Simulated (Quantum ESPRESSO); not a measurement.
# BaS (Fm-3m): potentials for phonons, part 2 of 3

Wanted: the same phonon run on BaS (Fm-3m) at several levels.

Quantum ESPRESSO 7.5; DFT LDA, scalar-relativistic, plane waves, PseudoDojo norm-conserving pseudopotentials.

So far. Step 2 (A first look): A gap of 1.9 eV opens on this mesh, so the crystal is taken as an insulator; the start stands at -2.2 GPa. Step 4 (Ground state): The cell stands at -0.004 GPa, close enough for phonons. The relaxed cell has a = 6.285 Å (conventional setting).

**5. Linear response at Γ**

At q = 0 one unit cell holds all displacements; symmetry groups them into irreducible representations that are solved one by one. The response to a field gives ε∞ and the Born charges, which polar modes need.

File ph.in:

```
phonons
&inputph
   prefix = 'x'
   outdir = './tmp'
   fildyn = 'g.dyn'
   tr2_ph = 1.0d-18
   epsil = .true.
/
0.000000000000 0.000000000000 0.000000000000
```

Command:

```
OMP_NUM_THREADS=1 mpirun -n 4 ph.x -nk 4 -in ph.in > ph.out
```

The log of the run:

```text
[banners, grids, parts of the stress and lines that vanish by symmetry left out]
[banner, memory and clock lines left out]
Program PHONON v.7.5

     ./tmp/x.save/

     IMPORTANT: XC functional enforced from input :
     Exchange-correlation= PW
                           (   1   4   0   0   0   0   0)
     Any further DFT definition will be discarded
     Please, verify this is what you really want

     G-vector sticks info

     Reading collected, re-writing distributed wavefunctions in ./tmp/

     Number and degeneracy of irreps per q-point
       N         xq(1)         xq(2)         xq(3)   N irreps
       1   0.000000000   0.000000000   0.000000000       2
        3   3

     Calculation of q =    0.0000000   0.0000000   0.0000000

     phonons

     bravais-lattice index     =            0
     lattice parameter (alat)  =       8.3986  a.u.
     unit-cell volume          =     418.8981 (a.u.)^3
     number of atoms/cell      =            2
     number of atomic types    =            2
     kinetic-energy cut-off    =      57.0000  Ry
     charge density cut-off    =     228.0000  Ry
     convergence threshold     =      1.0E-18
     beta                      =       0.7000
     number of iterations used =            4
     Exchange-correlation= PW
                           (   1   4   0   0   0   0   0)

     celldm(1)=    8.39862  celldm(2)=    0.00000  celldm(3)=    0.00000
     celldm(4)=    0.00000  celldm(5)=    0.00000  celldm(6)=    0.00000

     crystal axes: (cart. coord. in units of alat)
               a(1) = (  0.0000  0.7071  0.7071 )
               a(2) = (  0.7071  0.0000  0.7071 )
               a(3) = (  0.7071  0.7071  0.0000 )

     reciprocal axes: (cart. coord. in units 2 pi/alat)
               b(1) = ( -0.7071  0.7071  0.7071 )
               b(2) = (  0.7071 -0.7071  0.7071 )
               b(3) = (  0.7071  0.7071 -0.7071 )

     Atoms inside the unit cell:

     Cartesian axes

     site n.  atom      mass           positions (alat units)
        1  Ba    137.3270   tau(    1) = (    0.00000    0.00000    0.00000  )
        2  S      32.0600   tau(    2) = (    0.70711    0.70711    0.70711  )

     Computing dynamical matrix for
                    q = (   0.0000000   0.0000000   0.0000000 )

     49 Sym.Ops. (with q -> -q+G )

     G cutoff =  407.3715  (  24309 G-vectors)     FFT grid: ( 45, 45, 45)
     number of k points=    16
                       cart. coord. in units 2pi/alat
        k(    1) = (   0.0000000   0.0000000   0.0000000), wk =   0.0092593
        k(    2) = (   0.1178511   0.1178511  -0.1178511), wk =   0.0740741
        k(    3) = (   0.2357023   0.2357023  -0.2357023), wk =   0.0740741
        [... further k-points left out ...]

     PseudoPot. # 1 for Ba read from file:
     ./pseudo/Ba.upf
     Pseudo is Norm-conserving + core correction, Zval = 10.0
     Using radial grid of 1912 points,  6 beta functions with:
                l(1) =   0
                l(2) =   0
                l(3) =   1
                l(4) =   1
                l(5) =   2
                l(6) =   2

     PseudoPot. # 2 for S  read from file:
     ./pseudo/S.upf
     Pseudo is Norm-conserving + core correction, Zval =  6.0
     Using radial grid of 1132 points,  6 beta functions with:
                l(1) =   0
                l(2) =   0
                l(3) =   1
                l(4) =   1
                l(5) =   2
                l(6) =   2

     Mode symmetry, O_h (m-3m)  point group:

     Electric field:
     Dielectric constant
     Born effective charges as d Force / d E

     Atomic displacements:
     There are    2 irreducible representations

     Representation     1      3 modes -  To be done

     Representation     2      3 modes -  To be done

     Alpha used in Ewald sum =   2.3000

     Electric Fields Calculation

      iter #   1   av.it.:   6.4
      thresh= 1.000E-02 alpha_mix =  0.700 |ddv_scf|^2 =  2.029E-07

      iter #   2   av.it.:  11.9
      thresh= 4.504E-05 alpha_mix =  0.700 |ddv_scf|^2 =  2.909E-08

      iter #   3   av.it.:  11.5
      thresh= 1.706E-05 alpha_mix =  0.700 |ddv_scf|^2 =  5.588E-10

      iter #   4   av.it.:  11.5
      thresh= 2.364E-06 alpha_mix =  0.700 |ddv_scf|^2 =  1.990E-11

      iter #   5   av.it.:  11.7
      thresh= 4.461E-07 alpha_mix =  0.700 |ddv_scf|^2 =  4.499E-13

      iter #   6   av.it.:  11.3
      thresh= 6.708E-08 alpha_mix =  0.700 |ddv_scf|^2 =  4.908E-16

      iter #   7   av.it.:  11.8
      thresh= 2.215E-09 alpha_mix =  0.700 |ddv_scf|^2 =  1.876E-17

      iter #   8   av.it.:  11.9
      thresh= 4.332E-10 alpha_mix =  0.700 |ddv_scf|^2 =  6.230E-20

     End of electric fields calculation

          Dielectric constant in cartesian axis

          (       5.260121919      -0.000000000      -0.000000000 )
          (      -0.000000000       5.260121919      -0.000000000 )
          (      -0.000000000      -0.000000000       5.260121919 )

          Effective charges (d Force / dE) in cartesian axis without acoustic sum rule applied (asr)

           atom    1  Ba    Mean Z*:        2.64529
      Ex  (        2.64529       -0.00000        0.00000 )
      Ey  (        0.00000        2.64529        0.00000 )
      Ez  (        0.00000        0.00000        2.64529 )
           atom    2  S     Mean Z*:       -2.65933
      Ex  (       -2.65933        0.00000        0.00000 )
      Ey  (        0.00000       -2.65933        0.00000 )
      Ez  (        0.00000        0.00000       -2.65933 )

          Effective charges Sum: Mean:       -0.01404
             -0.01404        0.00000        0.00000
              0.00000       -0.01404        0.00000
              0.00000        0.00000       -0.01404

          Effective charges (d Force / dE) in cartesian axis with asr applied:
           atom    1  Ba    Mean Z*:        2.65231
      E*x (        2.65231       -0.00000        0.00000 )
      E*y (       -0.00000        2.65231        0.00000 )
      E*z (       -0.00000        0.00000        2.65231 )
           atom    2  S     Mean Z*:       -2.65231
      E*x (       -2.65231        0.00000       -0.00000 )
      E*y (        0.00000       -2.65231       -0.00000 )
      E*z (        0.00000       -0.00000       -2.65231 )

     Representation #   1 modes #   1   2   3

     Self-consistent Calculation

      iter #   1   av.it.:   5.9
      thresh= 1.000E-02 alpha_mix =  0.700 |ddv_scf|^2 =  1.481E-07

      iter #   2   av.it.:  12.0
      thresh= 3.849E-05 alpha_mix =  0.700 |ddv_scf|^2 =  3.323E-08

      iter #   3   av.it.:  11.6
      thresh= 1.823E-05 alpha_mix =  0.700 |ddv_scf|^2 =  1.597E-10

      iter #   4   av.it.:  12.0
      thresh= 1.264E-06 alpha_mix =  0.700 |ddv_scf|^2 =  5.175E-12

      iter #   5   av.it.:  12.0
      thresh= 2.275E-07 alpha_mix =  0.700 |ddv_scf|^2 =  1.246E-13

      iter #   6   av.it.:  11.8
      thresh= 3.530E-08 alpha_mix =  0.700 |ddv_scf|^2 =  1.663E-16

[...]
End of self-consistent calculation

     Convergence has been achieved

     Representation #   2 modes #   4   5   6

     Self-consistent Calculation

[...]
iter #   2   av.it.:  12.3
      thresh= 4.594E-05 alpha_mix =  0.700 |ddv_scf|^2 =  3.533E-08

      iter #   3   av.it.:  12.1
      thresh= 1.880E-05 alpha_mix =  0.700 |ddv_scf|^2 =  4.188E-10

      iter #   4   av.it.:  12.1
      thresh= 2.046E-06 alpha_mix =  0.700 |ddv_scf|^2 =  1.652E-11

      iter #   5   av.it.:  12.5
      thresh= 4.065E-07 alpha_mix =  0.700 |ddv_scf|^2 =  6.035E-14

      iter #   6   av.it.:  12.1
      thresh= 2.457E-08 alpha_mix =  0.700 |ddv_scf|^2 =  1.353E-16

      iter #   7   av.it.:  11.9
      thresh= 1.163E-09 alpha_mix =  0.700 |ddv_scf|^2 =  5.922E-18

      iter #   8   av.it.:  12.2
      thresh= 2.433E-10 alpha_mix =  0.700 |ddv_scf|^2 =  6.256E-20

     End of self-consistent calculation

     Convergence has been achieved

     Number of q in the star =    1
     List of q in the star:
          1   0.000000000   0.000000000   0.000000000

          Dielectric constant in cartesian axis

          (       5.260121919      -0.000000000      -0.000000000 )
          (      -0.000000000       5.260121919      -0.000000000 )
          (      -0.000000000      -0.000000000       5.260121919 )

          Effective charges (d Force / dE) in cartesian axis without acoustic sum rule applied (asr)

           atom    1  Ba    Mean Z*:        2.64529
      Ex  (        2.64529       -0.00000        0.00000 )
      Ey  (        0.00000        2.64529        0.00000 )
      Ez  (        0.00000        0.00000        2.64529 )
           atom    2  S     Mean Z*:       -2.65933
      Ex  (       -2.65933        0.00000        0.00000 )
      Ey  (        0.00000       -2.65933        0.00000 )
      Ez  (        0.00000        0.00000       -2.65933 )

          Effective charges Sum: Mean:       -0.01404
             -0.01404        0.00000        0.00000
              0.00000       -0.01404        0.00000
              0.00000        0.00000       -0.01404

          Effective charges (d Force / dE) in cartesian axis with asr applied:
           atom    1  Ba    Mean Z*:        2.65231
      E*x (        2.65231       -0.00000        0.00000 )
      E*y (       -0.00000        2.65231        0.00000 )
      E*z (       -0.00000        0.00000        2.65231 )
           atom    2  S     Mean Z*:       -2.65231
      E*x (       -2.65231        0.00000       -0.00000 )
      E*y (        0.00000       -2.65231       -0.00000 )
      E*z (        0.00000       -0.00000       -2.65231 )

     Diagonalizing the dynamical matrix

     q = (    0.000000000   0.000000000   0.000000000 )

 **************************************************************************
     freq (    1) =       0.007164 [THz] =       0.238959 [cm-1]
     freq (    2) =       0.007164 [THz] =       0.238959 [cm-1]
     freq (    3) =       0.007164 [THz] =       0.238959 [cm-1]
     freq (    4) =       4.567649 [THz] =     152.360357 [cm-1]
     freq (    5) =       4.567649 [THz] =     152.360357 [cm-1]
     freq (    6) =       4.567649 [THz] =     152.360357 [cm-1]
 **************************************************************************

     Mode symmetry, O_h (m-3m)  point group:

     freq (   1-   3) =          0.2  [cm-1]   --> T_1u G_15  G_4- I
     freq (   4-   6) =        152.4  [cm-1]   --> T_1u G_15  G_4- I
```

The job ended after 72 s (4 MPI ranks of Arm Neoverse V1, shared host).

Numbers from this step:

| Property | Result |
| --- | --- |
| miss of the charge sum rule | 0.01404 e |
| largest acoustic frequency at the zone centre before the sum rule | 0.24 cm⁻¹ |
| highest optical zone-centre mode (no LO-TO term) | 152.4 cm⁻¹ |
| lowest optical zone-centre mode | 152.4 cm⁻¹ |
| mean high-frequency dielectric constant | 5.260 |
| largest Born charge in size (third of the trace) | 2.659 e |

Born charge (rows field, columns displacement), before the sum rule (e), principal values of the symmetric part by kind of site:

| atom | atoms with these values | low | middle | high | mean |
| --- | --- | --- | --- | --- | --- |
| Ba1 | 1 | 2.65 | 2.65 | 2.65 | 2.65 |
| S2 | 1 | -2.66 | -2.66 | -2.66 | -2.66 |

In full for Ba1:

```
2.65 0.00 0.00
0.00 2.65 0.00
0.00 0.00 2.65
```

High-frequency dielectric tensor:

```
5.26 0.00 0.00
0.00 5.26 0.00
0.00 0.00 5.26
```

The acoustic modes at Γ come out as far as 0.2 cm⁻¹ from zero, where they should vanish, a small numerical error; the Born charges miss their sum rule by 0.014 e, which is good.

**6. Zone-centre analysis**

A rigid shift of the crystal must cost nothing, but grids and finite bases break this; the acoustic sum rule is imposed before the matrix is diagonalised again. With Born charges the intensities follow, and the static dielectric tensor.

File dynmat.in:

```
&input
   fildyn = 'g.dyn'
   asr = 'simple'
   fileig = 'dynmat.eig'
   lperm = .true.
/
```

Command:

```
dynmat.x -in dynmat.in > dynmat.out
```

The log of the run:

```text
[banner, memory and clock lines left out]
Program DYNMAT v.7.5

     Reading Dynamical Matrix from file g.dyn
     ...Force constants read
     ...epsilon and Z* read
     A direction for q was not specified:TO-LO splitting will be absent

     Polarizability (A^3 units)
     multiply by 0.413216 for Clausius-Mossotti correction
        21.043788   -0.000000   -0.000000
        -0.000000   21.043788   -0.000000
        -0.000000   -0.000000   21.043788

     IR activities are in (D/A)^2/amu units

# mode   [cm-1]    [THz]      IR
    1     -0.00   -0.0000    0.0000
    2      0.00    0.0000    0.0000
    3      0.00    0.0000    0.0000
    4    152.36    4.5677    6.2442
    5    152.36    4.5677    6.2442
    6    152.36    4.5677    6.2442

Electronic dielectric permittivity tensor (relative, adimensional)
         5.260122   -0.000000   -0.000000
        -0.000000    5.260122   -0.000000
        -0.000000   -0.000000    5.260122

 ... with zone-center polar mode contributions
        14.502056   -0.000000    0.000000
        -0.000000   14.502056    0.000000
         0.000000    0.000000   14.502056
```

It took 0.47 s on 1 thread.

Read from the output:

- mean static dielectric constant: 14.50

Unit eigenvectors of the mass-weighted matrix after the sum rule; no LO-TO term. The modes at Γ (shares of kinetic energy by element, %):

| mode | frequency (cm⁻¹) | symmetry | Ba % | S % |
| --- | --- | --- | --- | --- |
| 1 | 0.0 | acoustic | 81 | 19 |
| 2 | 0.0 | acoustic | 81 | 19 |
| 3 | 0.0 | acoustic | 81 | 19 |
| 4 | 152.4 | T1u | 19 | 81 |
| 5 | 152.4 | T1u | 19 | 81 |
| 6 | 152.4 | T1u | 19 | 81 |

Displacements in mode 5 (152.4 cm⁻¹), the largest set to 1:
```
Ba1  0.00  0.00 -0.23
S2   0.00  0.00  1.00
```

Degenerate modes summed, no LO-TO term. Lines of the infrared spectrum (strongest = 100):

| position (cm⁻¹) | lines merged | label | IR intensity, relative |
| --- | --- | --- | --- |
| 152 | 3 | T1u | 100 |

Static dielectric tensor (ions relaxed, fixed cell):

```
14.50  0.00  0.00
 0.00 14.50  0.00
 0.00  0.00 14.50
```

The rule moves no optical mode by more than 0.1 cm⁻¹.

**7. The LO-TO splitting (1 0 0)**

A longitudinal polar mode sets up a macroscopic field that stiffens it; the term hangs on the direction from which q goes to zero.

File dynmat.in:

```
&input
   fildyn = 'g.dyn'
   asr = 'simple'
   fileig = 'dynmat.eig'
   q(1) = 1.0
   q(2) = 0.0
   q(3) = 0.0
/
```

Command:

```
dynmat.x -in dynmat.in > dynmat.out
```

The log of the run:

```text
[banner, memory and clock lines left out]
Program DYNMAT v.7.5

     Reading Dynamical Matrix from file g.dyn
     ...Force constants read
     ...epsilon and Z* read

     Polarizability (A^3 units)
     multiply by 0.413216 for Clausius-Mossotti correction
        21.043788   -0.000000   -0.000000
        -0.000000   21.043788   -0.000000
        -0.000000   -0.000000   21.043788

     IR activities are in (D/A)^2/amu units

# mode   [cm-1]    [THz]      IR
    1      0.00    0.0000    0.0000
    2      0.00    0.0000    0.0000
    3      0.00    0.0000    0.0000
    4    152.36    4.5677    6.2442
    5    152.36    4.5677    6.2442
    6    252.99    7.5843    6.2442
```

Run time: 0.46 s. Hardware: 1 thread.

Numbers from this step:

```
highest mode moved by the LO-TO term : 253.0 cm⁻¹
```

Zone-centre frequencies as printed; negative means imaginary. Modes:

| mode | frequency (cm⁻¹) |
| --- | --- |
| 1 | 0 |
| 2 | 0 |
| 3 | 0 |
| 4 | 152.4 |
| 5 | 152.4 |
| 6 | 253 |

The field moves one mode, from 152 to 253 cm⁻¹; the others stay.

**8. Relaxing the cell and atoms, LDA, GBRV ultrasoft**

Each level has its own equilibrium cell, and frequencies belong to that cell.

The potential files change with the level, under the same file names as before.

This step: DFT LDA, scalar-relativistic, plane waves, GBRV ultrasoft pseudopotentials (Quantum ESPRESSO 7.5).

File relax.in:

```
&control
   calculation = 'vc-relax'
   prefix = 'x'
   outdir = './tmp'
   pseudo_dir = './pseudo'
   tprnfor = .true.
   tstress = .true.
   forc_conv_thr = 2.0d-05
   etot_conv_thr = 1.0d-07
   nstep = 40
/
&system
   ibrav = 0
   nat = 2
   ntyp = 2
   ecutwfc = 48
   ecutrho = 288.0
   occupations = 'fixed'
   nbnd = 10
/
&electrons
   conv_thr = 1.0d-11
   mixing_beta = 0.7
   electron_maxstep = 100
/
&ions
/
&cell
   press_conv_thr = 0.2
/
ATOMIC_SPECIES
 Ba    137.3270  Ba.upf
 S      32.0600  S.upf
CELL_PARAMETERS angstrom
     0.000000000    3.142634819    3.142634819
     3.142634819    0.000000000    3.142634819
     3.142634819    3.142634819    0.000000000
ATOMIC_POSITIONS crystal
 Ba     0.000000000   0.000000000   0.000000000
 S      0.500000000   0.500000000   0.500000000
K_POINTS automatic
 6 6 6 0 0 0
```

Command:

```
OMP_NUM_THREADS=1 mpirun -n 4 pw.x -nk 4 -in relax.in > relax.out
```

The log of the run:

```text
[banners, grids, parts of the stress and lines that vanish by symmetry left out]
[banner, memory and clock lines left out]
Program PWSCF v.7.5

[...]
kinetic-energy cutoff     =      48.0000  Ry
     charge density cutoff     =     288.0000  Ry
     scf convergence threshold =      1.0E-11
[...]
energy convergence thresh.=      1.0E-07
     force convergence thresh. =      2.0E-05
     press convergence thresh. =      2.0E-01
     Exchange-correlation=  SLA  PZ   NOGX NOGC
                           (   1   1   0   0   0   0   0)
[...]
48 Sym. Ops., with inversion, found
[...]
number of k points=    16
[...]
End of self-consistent calculation
[...]
highest occupied, lowest unoccupied level (ev):     6.0963    7.9960
!    total energy              =     -94.75519178 Ry
[...]
convergence has been achieved in  15 iterations
[...]
scf convergence threshold =      1.0E-11
[...]
press convergence thresh. =      2.0E-01
     Exchange-correlation=  SLA  PZ   NOGX NOGC
                           (   1   1   0   0   0   0   0)
[...]
48 Sym. Ops., with inversion, found
[...]
number of k points=    16
[...]
c_bands:  1 eigenvalues not converged
     c_bands:  1 eigenvalues not converged
[...]
End of self-consistent calculation
[...]
highest occupied, lowest unoccupied level (ev):     6.0963    7.9960
!    total energy              =     -94.75519178 Ry
[...]
convergence has been achieved in  12 iterations
[...]
atom    1 type  1   force =    -0.00000000   -0.00000000   -0.00000000
     atom    2 type  2   force =     0.00000000   -0.00000000   -0.00000000
     Total force =     0.000000     Total SCF correction =     0.000000
[...]
total   stress  (Ry/bohr**3)                   (kbar)     P=       -0.13
[...]
XML data file, charge density, pseudopotentials, collected wavefunctions
```

Elapsed: 15 s, on 4 MPI ranks; 61 s of CPU time.

Little changed from the start: no atom moved by 0.005 Å and no cell edge by 0.1 %.

This step gave:

| Property | Result |
| --- | --- |
| pressure | -0.01300 GPa |
| gap on the k-mesh | 1.900 eV |

**9. Ground state, LDA, GBRV ultrasoft**

File scf.in:

```
&control
   calculation = 'scf'
   prefix = 'x'
   outdir = './tmp'
   pseudo_dir = './pseudo'
   tprnfor = .true.
   tstress = .true.
/
&system
   ibrav = 0
   nat = 2
   ntyp = 2
   ecutwfc = 40.0
   ecutrho = 240.0
   occupations = 'fixed'
   nbnd = 10
/
&electrons
   conv_thr = 1.0d-12
   mixing_beta = 0.7
   electron_maxstep = 100
/
ATOMIC_SPECIES
 Ba    137.3270  Ba.upf
 S      32.0600  S.upf
CELL_PARAMETERS angstrom
     0.000000000    3.142634819    3.142634819
     3.142634819    0.000000000    3.142634819
     3.142634819    3.142634819    0.000000000
ATOMIC_POSITIONS crystal
 Ba     0.000000000   0.000000000   0.000000000
 S      0.500000000   0.500000000   0.500000000
K_POINTS automatic
 6 6 6 0 0 0
```

Command:

```
OMP_NUM_THREADS=1 mpirun -n 4 pw.x -nk 4 -in scf.in > scf.out
```

The log of the run:

```text
[banners, grids, parts of the stress and lines that vanish by symmetry left out]
[banner, memory and clock lines left out]
Program PWSCF v.7.5

[...]
kinetic-energy cutoff     =      40.0000  Ry
     charge density cutoff     =     240.0000  Ry
     scf convergence threshold =      1.0E-12
[...]
Exchange-correlation=  SLA  PZ   NOGX NOGC
                           (   1   1   0   0   0   0   0)
[...]
48 Sym. Ops., with inversion, found
[...]
number of k points=    16
[...]
End of self-consistent calculation
[...]
highest occupied, lowest unoccupied level (ev):     6.0964    7.9960
!    total energy              =     -94.75498653 Ry
[...]
convergence has been achieved in  15 iterations
[...]
atom    1 type  1   force =     0.00000000    0.00000000   -0.00000000
     atom    2 type  2   force =     0.00000000    0.00000000    0.00000000
     Total force =     0.000000     Total SCF correction =     0.000000
[...]
total   stress  (Ry/bohr**3)                   (kbar)     P=       -0.51
[...]
XML data file, charge density, pseudopotentials, collected wavefunctions
```

The job ended after 6.5 s (4 MPI ranks; 26 s of CPU time).

This step gave:

```
pressure : -0.05100 GPa
```

[end of part 2 of 3]

[Host names and launcher messages were left out of these logs when they were recorded.]

[Logs are printed without paths, hosts, clocks, repeated set-up lines and the standing remarks that a program may print on its own settings, such as how far it seeks lower states.]

[Hosts, paths, dates, database ids (printed as entryN), source tags and the programs' standing remarks are cut or masked in the printed files.]
